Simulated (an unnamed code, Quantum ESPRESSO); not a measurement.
# Mode couplings of Zn (P6_3/mmc) in a second program, part 3 of 5

Each step names its level of theory.

So far, highest frequency, solved or plainly interpolated (cm⁻¹): step 4 (phonons and couplings with ph.x: Fermi–Dirac smearing of …) 195. The relaxed cell has a = 2.620, c = 5.204 Å (conventional setting).

### 5. Deformation potentials: PseudoDojo files, cutoff 1142.88 eV, Fermi–Dirac smearing of 0.1 eV

The exported deformation potentials allow the same Gaussian double-delta sums that other programs print.

This step: DFT PBE, scalar-relativistic, plane waves, PseudoDojo norm-conserving pseudopotentials (unnamed code).

File input.yaml:

```yaml
crystal:
  lattice:
    - [2.6204719222, 0.0, 0.0]
    - [-1.3102359611, 2.2693952545, 0.0]
    - [0.0, 0.0, 5.2037330355]
  atoms:
    - { symbol: Zn, position: [0.3333333333, 0.6666666667, 0.25] }
    - { symbol: Zn, position: [0.6666666667, 0.3333333333, 0.75] }
kpoints:
  mp_grid: { grid: [10, 10, 4] }
hamiltonian:
  xc: pbe
  pseudopotentials: { kind: nc, accuracy: standard }
scf:
  occupations: { method: fermi_dirac, width: 0.1 }
  n_extra_bands: 14
output:
  eigenvalues: true
basis:
  ecutwfc: 1142.878
phonons:
  method: dfpt
  qmesh: [2, 2, 1]
  temperatures: { t_max: 1000, t_step: 50 }
  qpath:
    path:
      - [[0.0, 0.0, 0.0], [0.5, 0.0, 0.0], [0.33333333, 0.33333333, 0.0], [0.0, 0.0, 0.0], [0.0, 0.0, 0.5], [0.5, 0.0, 0.5], [0.33333333, 0.33333333, 0.5], [0.0, 0.0, 0.5]]
      - [[0.5, 0.0, 0.5], [0.5, 0.0, 0.0]]
      - [[0.33333333, 0.33333333, 0.5], [0.33333333, 0.33333333, 0.0]]
    npoints: 10
  electron_phonon_deformation_potentials: { window_half_width: 2.5 }
```

The run is started by

```sh
$ dft run input.yaml --threads 4 --pin off --max-ram 8192MiB --backend cpu --events-out ev --progress --plain --runs-dir out
```

Numbers of over 12 decimals in the logs are rounded to 6 here.

Log:

```text
Warning: basis.ecutwfc = 1142.878 eV is below the records' recommended 1142.878222 eV, and the density's cutoff is lower with it unless basis.ecutrho_ratio is high enough to keep the records' density cutoff: compare with a run at a higher cutoff
[...]
Crystal: 2 atoms, lattice volume = 30.946 Å³
Basis set: ecut = 1142.878 eV, 2687 PW (Γ), exchange–correlation on 60×60×120 points (8 copies of the dense FFT grid, shifted against one another)
Bands: 34, of which v1, the nominal top of the filled ones, is band 20 counted from 1 (19 counted from 0)
Symmetry: 24 space group operations
k-points: 42 of 400
[...]
SCF iter   1: F=—  HF=-11376.870062 eV  |F-HF|=—  |Δ(HF+E_count)|=         —  Δρ=4.95e-2  dr2=6.92e-1  ethr=3.10e-3  ⟨swp⟩=5.3  Hψ=5935  notcnv=0  defer=140
[...]
SCF iter  10: F=-11376.666123 eV  HF=-11376.666123 eV  |F-HF|=1.82e-12  |Δ(HF+E_count)|=  1.64e-11  Δρ=1.09e-7  dr2=1.70e-12  ethr=1.00e-12  ⟨swp⟩=11.6  Hψ=7814  notcnv=0
SCF 1 converged in 10 iterations: F = -11376.666123 eV  dr2 = 1.70e-12
NSCF: frozen V_eff on 42 k-points
WARN: eigensolver did not converge (k=10): 1 band(s) unlocked after 20 sweeps at ethr=2.93e-12 eV (storage-precision floor; scheduled 1.00e-12 eV) (lowest unlocked band 33, counted from 0; max residual 5.32e-5 eV among the unlocked bands, 5.32e-5 eV over every band; other slots of this pass that fall short are told together in one closing line; warning suppressed until the next SCF loop or pass starts)
[...]
DFPT response loops at q = (0, 0, 0) (fractional): preconditioner auto → Kerker (q_TF=auto, 2.848 Å⁻¹) (partly filled bands, converged f_vac=0.000); β = 1.00, the filter's whole step (`scf.mixing.beta` (0.50) is not read by the response loops under this deck's `scf.mixing.preconditioner`; to damp them name `kerker` or `kerker_dos`, under which they read `scf.mixing.beta`, and type it under 1.00, their step now; both keys bind the ground state too); Anderson in place of MSR1; while a model of the screening serves, it and β = 1 on shorter waves in the place of filter and β
[...]
SCF converged after 10 iterations
Free energy (F): -11376.666123 eV
[...]
Internal energy: -11376.650031 eV  (E = F + TS)
E sigma→0 (E₀):  -11376.658077 eV
Entropy (-TS):   -0.016091 eV (-8.046 meV/atom)
Fermi energy:    14.386975 eV
[...]
--- Band table (eV; the first three rows and the last of 42) ---
  k-point 0: bands = [... 16 lower, 7.4697, 7.6127, 7.6127, 10.8159, 10.8673, 25.9061, 29.7660, 33.1644, ... 10 higher]
  k-point 1: bands = [... 16 lower, 7.4947, 7.5953, 7.5953, 8.3954, 14.0732, 22.3653, 33.4896, 33.4896, ... 10 higher]
  k-point 2: bands = [... 16 lower, 7.5487, 7.5487, 7.5487, 7.5487, 17.9607, 17.9607, 34.2961, 34.2961, ... 10 higher]
  k-point 41: bands = [... 16 lower, 7.5846, 7.5846, 14.5155, 14.5155, 17.4937, 17.4937, 17.8949, 17.8949, ... 10 higher]
--- Phonons (Γ-DFPT): 2 representative perturbations + reference (Σ response iterations 9) ---
  ASR residual: 7.725e-4 → 0.000e0 eV/Å²; symmetrization residual: 4.155e-14 eV/Å²
  ASR residual per site (eV/Å²): 7.73e-4 7.73e-4
  Γ frequencies (cm⁻¹): 0.00 0.00 0.00 59.76 59.76 93.67
--- Phonons (arbitrary-q DFPT): 2 irreducible q on the 2×2×1 mesh ---
  q = [0.0000, 0.0000, 0.0000] (star 1, of the zone-centre solve; hermiticity 2.69e-14, symmetrization 3.26e-14): 0.00 0.00 0.00 59.76 59.76 93.67
  q = [0.0000, -0.5000, 0.0000] (star 3, 3 solved perturbations in 279 linear systems a pass and spin channel, the states on 93 of 400 k-point pairs; hermiticity 2.05e-12, symmetrization 8.07e-14): 42.28 53.80 122.56 122.85 216.68 225.66
  sum rule: each row above includes the acoustic sum rule's correction from the zone centre's row sums; it moved no ω² by more than (1.79 cm⁻¹)²
  mesh force constants: q→R imaginary residual 1.88e-18; ASR residual 7.725e-4 → 0.000e0 eV/Å²; symmetrization residual 3.553e-15 eV/Å²
  interpolated dispersion: 93 rows × 6 modes
  density of states and harmonic sums: on the 28×28×12 q-mesh, interpolated from the force constants of a 2×2×1 supercell (no non-analytic term)
  largest difference from the sums on the solved wave vectors: F 1.39e-1 eV, S 2.03e-4 and C_V 6.46e-5 eV/K
  zero-point energy: 0.043332 eV/cell   skipped modes (ω ≤ 0): 3   left out of the sums: 5.31e-5 of the cell's modes: C_V's classical limit lies that fraction below 3 k_B per atom; for a crystal, a wire or a layer, F and S can be off by more, and a phonons.interpolated_qmesh denser along its periods is the remedy for the sampling
Electron–phonon deformation potentials of 2 wavevectors written to <dir>
```

The job ended after 51 s (4 threads of Arm Neoverse V1, shared host; peak memory 2.5 GiB; 3.1 min of CPU time).

Reading the cycles: dr2 is the Hartree energy of the density residual (eV), the measure of convergence; HF is the Harris–Foulkes estimate of the energy, which meets the free energy F at convergence.

Numbers from this step:

| Quantity | Value |
| --- | --- |
| zero point energy | 0.04333 eV/cell |
| share of imaginary modes in the plain interpolation between solved wavevectors | 0 |
| highest frequency, solved or plainly interpolated | 225.7 cm⁻¹ |
| Debye temperature (second moment) | 244 K |

Allen's double-delta sum on the run's k mesh, delta = exp(-(x/sigma)^2)/(sigma sqrt(pi)); at the zone centre the sum is no linewidth. Double-delta sums:

```csv
q1,q2,q3,star,mode,omega (meV),"lambda_q, sigma 0.05 eV","lambda_q, sigma 0.1 eV","lambda_q, sigma 0.2 eV","lambda_q, sigma 0.3 eV","lambda_q, sigma 0.4 eV",half width at sigma 0.2 (meV),<D²> at sigma 0.2 ((eV/Å)²),nesting at sigma 0.2 (1/eV²)
0,0,0,1,1,0,-,-,-,-,-,3.19e-12,4.59e-11,0.6926
0,0,0,1,2,0,-,-,-,-,-,3.19e-12,4.59e-11,0.6926
0,0,0,1,3,0,-,-,-,-,-,3.19e-12,4.59e-11,0.6926
0,0,0,1,4,7.409,5.59e-4,0.04922,0.1172,0.1085,0.08804,0.005514,0.07928,0.6926
0,0,0,1,5,7.409,5.59e-4,0.04922,0.1172,0.1085,0.08804,0.005514,0.07928,0.6926
0,0,0,1,6,11.61,2.14e-6,0.06131,1.128,1.187,0.891,0.1304,1.875,0.6926
0,-0.5,0,3,1,5.242,5.14e-26,1.17e-13,6.40e-4,0.03792,0.1711,1.51e-5,0.002488,0.06029
0,-0.5,0,3,2,6.67,7.52e-26,2.49e-14,1.35e-4,0.006974,0.02722,5.16e-6,8.53e-4,0.06029
0,-0.5,0,3,3,15.2,5.88e-9,0.002519,0.02246,0.02489,0.02016,0.004445,0.7341,0.06029
0,-0.5,0,3,4,15.23,5.80e-8,0.001239,0.002999,0.002548,0.001876,5.96e-4,0.0985,0.06029
0,-0.5,0,3,5,26.86,3.21e-7,0.006848,0.01659,0.01459,0.01256,0.01026,1.695,0.06029
0,-0.5,0,3,6,27.98,1.22e-8,9.82e-4,0.007327,0.008576,0.009064,0.004916,0.8119,0.06029
```

Mean over the q mesh without its centre; few wavevectors enter, so none of the widths can be taken as converged. The coupling constant λ, lambda by Gaussian width:

```
Gaussian width (eV)  coupling constant λ, lambda
              0.050                       4.0e-7
              0.100                       0.0116
              0.200                       0.0502
              0.300                       0.0955
              0.400                        0.242
```

Among the solved wavevectors the lowest mode, translations apart, is 42.3 cm⁻¹, so these are real on this k mesh.

(Part 3 of 5 ends here.)

[Logs are printed without paths, hosts, clocks, repeated set-up lines and the standing remarks that a program may print on its own settings, such as how far it seeks lower states.]

[Hosts, paths, dates, database ids (printed as entryN), source tags and the programs' standing remarks are cut or masked in the printed files.]

[This study's Quantum ESPRESSO runs used version 7.5.]
